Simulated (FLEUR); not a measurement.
# MnIr: parallel and opposed starts, part 2 of 2

Wanted: the moments of MnIr and the energy of each order that was tried.

FLEUR MaX-R8.1; PBE; all-electron FLAPW, Dirac cores, scalar-relativistic bands.

So far. Step 5 (Order 4, typed as antiferro q=(1/2,1/2,1/2) +-): It lies 218 meV a seeded atom under the first start, and its largest moment is 2.52 μB against 2.65 μB. Step 6 (Run 5 (no spin polarisation)): It lies 138 meV a seeded atom over the first start.

## 7. Energies of the orders

Free energies are divided by the number of seeded atoms, so that cells of unlike size compare. Wavevectors q in the names are fractions of the primitive cell's reciprocal vectors.

Orders:

```
                       start                                  final state  typed order kept  energy over the lowest (meV a seeded atom)  largest sphere moment (μB)  net moment (μB a primitive cell)  mesh matched  CPU time (s)
                     ferro +  ferromagnetic, with opposed induced moments               yes                                       433.2                       2.646                             2.509           yes         111.3
  antiferro q=(1/2,1/2,0) +-                            antiferromagnetic               yes                                           0                       2.893                                 0           yes         269.4
    antiferro q=(0,1/2,0) +-                            antiferromagnetic               yes                                       299.5                       2.706                                 0           yes         275.6
antiferro q=(1/2,1/2,1/2) +-                            antiferromagnetic               yes                                       215.6                       2.518                                 0           yes         296.1
        no spin polarisation                                 non-magnetic                 -                                       571.7                           0                                 0           yes         44.72
```

## 8. Spin–orbit coupling, moments along [001]

Spin–orbit coupling ties the spins to the lattice and lets orbital moments form.

A new self-consistent run of the start antiferro q=(1/2,1/2,0) +-, with the moments along z. The k list default-1 (kpts.xml, not shown) is a Γ-centred 5×10×10 mesh.

Contents of inp.xml:

```
<?xml version="1.0" encoding="UTF-8" standalone="no"?>
<fleurInput fleurInputVersion="0.39">
   <comment>
      MnIr
   </comment>
   <calculationSetup>
      <cutoffs Kmax="3.6" Gmax="10.8" GmaxXC="10.8" numbands="140"/>
      <scfLoop itmax="90" minDistance="0.00001" maxIterBroyd="15" imix="Anderson" alpha="0.05" precondParam="0.0" spinf="2.0" sdNocoIR="T"/>
      <coreElectrons ctail="T" frcor="F" kcrel="0" coretail_lmax="0"/>
      <xcFunctional name="pbe" relativisticCorrections="F"/>
      <magnetism jspins="2"/>
      <soc l_soc="T" theta="0.0" phi="0.0" spav="F"/>
      <expertModes spex="0" secvar="F"/>
      <geometryOptimization l_f="F" forcealpha="1.0" forcemix="BFGS" epsdisp="0.00001" epsforce="0.00001"/>
      <ldaU l_linMix="F" mixParam="0.05" spinf="1.0"/>
   </calculationSetup>
   <cell>
      <bzIntegration valenceElectrons="60.0" mode="hist" fermiSmearingEnergy="0.00183747">
         <kPointListSelection listName="default-1"/>
         <xi:include xmlns:xi="http://www.w3.org/2001/XInclude" href="kpts.xml"> </xi:include>
      </bzIntegration>
      <xi:include xmlns:xi="http://www.w3.org/2001/XInclude" href="sym.xml"> </xi:include>
      <bulkLattice scale="1.0">
         <bravaisMatrix>
            <row-1>   10.3023961928039007     0.0000000000000000     0.0000000000000000</row-1>
            <row-2>    5.1511980964019504     5.1511980964019504     0.0000000000000000</row-2>
            <row-3>    0.0000000000000000     0.0000000000000000     6.8842722719177996</row-3>
         </bravaisMatrix>
      </bulkLattice>
   </cell>
   <atomSpecies>
      <species name="Manganese 3.501" element="Mn" atomicNumber="25">
         <mtSphere radius="2.44" gridPoints="807" logIncrement="0.015"/>
         <atomicCutoffs lmax="10" lnonsphr="8"/>
         <electronConfig flipSpins="F">
            <coreConfig>(1s1/2) (2s1/2) (2p1/2) (2p3/2)</coreConfig>
            <valenceConfig>(3s1/2) (3p1/2) (3p3/2) (4s1/2) (3d3/2) (3d5/2)</valenceConfig>
            <stateOccupation state="(3d3/2)" spinUp="1.2505" spinDown="0.7495"/>
            <stateOccupation state="(3d5/2)" spinUp="3.0" spinDown="0.0"/>
         </electronConfig>
         <energyParameters s="4" p="4" d="3" f="4"/>
         <lo type="SCLO" l="0" n="3" eDeriv="0"/>
         <lo type="SCLO" l="1" n="3" eDeriv="0"/>
      </species>
      <species name="Manganese -3.501" element="Mn" atomicNumber="25">
         <mtSphere radius="2.44" gridPoints="807" logIncrement="0.015"/>
         <atomicCutoffs lmax="10" lnonsphr="8"/>
         <electronConfig flipSpins="F">
            <coreConfig>(1s1/2) (2s1/2) (2p1/2) (2p3/2)</coreConfig>
            <valenceConfig>(3s1/2) (3p1/2) (3p3/2) (4s1/2) (3d3/2) (3d5/2)</valenceConfig>
            <stateOccupation state="(3d3/2)" spinUp="0.7495" spinDown="1.2505"/>
            <stateOccupation state="(3d5/2)" spinUp="0.0" spinDown="3.0"/>
         </electronConfig>
         <energyParameters s="4" p="4" d="3" f="4"/>
         <lo type="SCLO" l="0" n="3" eDeriv="0"/>
         <lo type="SCLO" l="1" n="3" eDeriv="0"/>
      </species>
      <species name="Iridium (Ir)" element="Ir" atomicNumber="77">
         <mtSphere radius="2.44" gridPoints="807" logIncrement="0.017"/>
         <atomicCutoffs lmax="10" lnonsphr="8"/>
         <electronConfig flipSpins="F">
            <coreConfig>(1s1/2) (2s1/2) (2p1/2) (2p3/2) (3s1/2) (3p1/2) (3p3/2) (4s1/2) (3d3/2) (3d5/2) (4p1/2) (4p3/2) (5s1/2) (4d3/2) (4d5/2) (4f5/2) (4f7/2)</coreConfig>
            <valenceConfig>(5p1/2) (5p3/2) (6s1/2) (5d3/2) (5d5/2)</valenceConfig>
            <stateOccupation state="(5d3/2)" spinUp="1.400000" spinDown="1.400000"/>
            <stateOccupation state="(5d5/2)" spinUp="2.100000" spinDown="2.100000"/>
         </electronConfig>
         <energyParameters s="6" p="6" d="5" f="5"/>
         <lo type="SCLO" l="1" n="5" eDeriv="0"/>
      </species>
   </atomSpecies>
   <atomGroups>
      <atomGroup species="Manganese 3.501">
         <relPos label="                   1">.0000000000 1.000/2.000 1.000/2.000</relPos>
         <force calculate="T" relaxXYZ="TTT"/>
      </atomGroup>
      <atomGroup species="Manganese -3.501">
         <relPos label="                   2">1.000/2.000 1.000/2.000 1.000/2.000</relPos>
         <force calculate="T" relaxXYZ="TTT"/>
      </atomGroup>
      <atomGroup species="Iridium (Ir)">
         <relPos label="                   3">.0000000000 .0000000000 .0000000000</relPos>
         <force calculate="T" relaxXYZ="TTT"/>
      </atomGroup>
      <atomGroup species="Iridium (Ir)">
         <relPos label="                   4">1.000/2.000 .0000000000 .0000000000</relPos>
         <force calculate="T" relaxXYZ="TTT"/>
      </atomGroup>
   </atomGroups>
   <output dos="F" band="F" slice="F">
      <bandDOS minEnergy="-.5*Htr" maxEnergy="0.5*Htr" sigma="0.015" storeEVData="T"/>
      <plotting iplot="0" polar="F">
         <plot TwoD="T" vec1="  1.0  0.0  0.0" vec2="  0.0  1.0  0.0" vec3="  0.0  0.0  1.0" zero="  0.0  0.0  0.0" file="plot"/>
      </plotting>
      <moessbauerParams electricFieldGradient="F" isomerShift="F" coreHyperfine="F" valenceHyperfine="F"/>
   </output>
</fleurInput>
```

Contents of crystal.txt:

```
MnIr
&input film=F cartesian=F /
5.45179328300  0.00000000000  0.00000000000
2.72589664150  2.72589664150  0.00000000000
0.00000000000  0.00000000000  3.64300000000
1.8897261246
1.0 1.0 1.0

4
25 0.00000000000  0.50000000000  0.50000000000 : 3.501
25 0.50000000000  0.50000000000  0.50000000000 : -3.501
77 0.00000000000  0.00000000000  0.00000000000
77 0.50000000000  0.00000000000  0.00000000000

&soc 0.0000000 0.0000000 /
&kpt div1=5 div2=10 div3=10 gamma=T /
```

Command:

```sh
$ OMP_NUM_THREADS=1 inpgen -f crystal.txt > inpgen.log  # inp.xml is then edited as shown
$ OMP_NUM_THREADS=1 mpirun -n 4 fleur_MPI > fleur.log
```

Run time: 7.2 min. Hardware: 4 MPI ranks of AMD EPYC 9R45, shared host; peak memory 0.89 GiB.

Spin moment in the muffin-tin sphere by atom:

```
atom  spin moment in the muffin-tin sphere (μB)
 Mn1                                       2.89
 Mn2                                      -2.89
 Ir3                                       0.00
 Ir4                                       0.00
```

Numbers from this step:

```yaml
free_energy: -1034950.6802 eV
program_s_band_gap_on_this_mesh_in_a_metal_only_a_level_spacing: 8.36e-8 eV
magnetization: 0 μB
final_state: antiferromagnetic
orbital_moment_along_the_spin: 0.05952 μB
```

Orbital moment in the sphere, along the spin axis by atom:

```
atom  orbital moment in the sphere, along the spin axis (μB)
 Mn1                                                  0.0595
 Mn2                                                 -0.0595
 Ir3                                                  0.0000
 Ir4                                                  0.0000
```

## 9. Spin–orbit coupling, moments along [100]

A second axis gives the anisotropy from total energies, the dearer way.

A new self-consistent run of the start antiferro q=(1/2,1/2,0) +-; the cell is turned so that this axis lies along z.

Changes to inp.xml since step 8:

```diff
@@ -24,5 +24,5 @@
          <bravaisMatrix>
-            <row-1>   10.3023961928039007     0.0000000000000000     0.0000000000000000</row-1>
-            <row-2>    5.1511980964019504     5.1511980964019504     0.0000000000000000</row-2>
-            <row-3>    0.0000000000000000     0.0000000000000000     6.8842722719177996</row-3>
+            <row-1>    0.0000000000000000     0.0000000000000000    10.3023961928039007</row-1>
+            <row-2>    0.0000000000000000     5.1511980964019504     5.1511980964019504</row-2>
+            <row-3>   -6.8842722719177996     0.0000000000000000     0.0000000000000000</row-3>
          </bravaisMatrix>
@@ -81,5 +81,2 @@
          <relPos label="                   3">.0000000000 .0000000000 .0000000000</relPos>
-         <force calculate="T" relaxXYZ="TTT"/>
-      </atomGroup>
-      <atomGroup species="Iridium (Ir)">
          <relPos label="                   4">1.000/2.000 .0000000000 .0000000000</relPos>
```

Changes to crystal.txt since step 8:

```diff
@@ -2,5 +2,5 @@
 &input film=F cartesian=F /
-5.45179328300  0.00000000000  0.00000000000
-2.72589664150  2.72589664150  0.00000000000
-0.00000000000  0.00000000000  3.64300000000
+0.00000000000  0.00000000000  5.45179328300
+0.00000000000  2.72589664150  2.72589664150
+-3.64300000000  0.00000000000  0.00000000000
 1.8897261246
```

Wall time 6.8 min (4 MPI ranks); peak memory 0.91 GiB; 27 min of CPU time.

Read from the output:

```
free energy                                                       : -1034950.6872 eV
program's band gap on this mesh (in a metal only a level spacing) : 0 eV
magnetization                                                     : 0 μB
final state                                                       : antiferromagnetic
largest moment                                                    : 2.896 μB
orbital moment along the spin                                     : 0.09269 μB
```

Orbital moment in the sphere, along the spin axis by atom:

```
atom  orbital moment in the sphere, along the spin axis (μB)
 Mn1                                                  0.0927
 Mn2                                                 -0.0927
 Ir3                                                  0.0000
 Ir4                                                  0.0000
```

## 10. The axes together

Spin orbit runs, by row:

```
 axis              state  energy less the first axis' (meV a primitive cell)  largest spin moment (μB)  its orbital moment along the spin (μB)  CPU time (s)
[001]  antiferromagnetic                                                   0                     2.894                                 0.05952          1736
[100]  antiferromagnetic                                              -3.497                     2.896                                 0.09269          1637
```

## 11. Outcome

* lowest state found: antiferromagnetic (typed antiferro q=(1/2,1/2,0) +-)
* largest site spin moment: 2.89 μB
* next finished state: antiferromagnetic, 216 meV a seeded atom higher
* energy gained by spin polarisation: 572 meV a seeded atom
* orbital moment on the atom of largest spin, along its spin (spin–orbit run): 0.0595 μB
* self-consistent energy along [100] less [001]: -3.50 meV a primitive cell

What this shows: The lowest state found is antiferromagnetic, reached from the start antiferro q=(1/2,1/2,0) +-, with moments up to 2.89 μB. The next finished state costs 216 meV a seeded atom. The orbital moment is parallel to the spin. Self-consistently the moments prefer [100]; the size is not shown converged in the mesh. This is the lowest of 5 finished starts, no proof of the ground state.

[Logs and program files are shortened in this print: banners, set-up blocks, solver, clock and traceback lines can be left out without a mark of their own.]

[Logs are printed without paths, hosts, clocks, repeated set-up lines and the standing remarks that a program may print on its own settings, such as how far it seeks lower states.]

[Hosts, paths, dates, database ids (printed as entryN), source tags and the programs' standing remarks are cut or masked in the printed files.]

[Where a cell is said to come from a database of computed structures, the database is the Materials Project.]
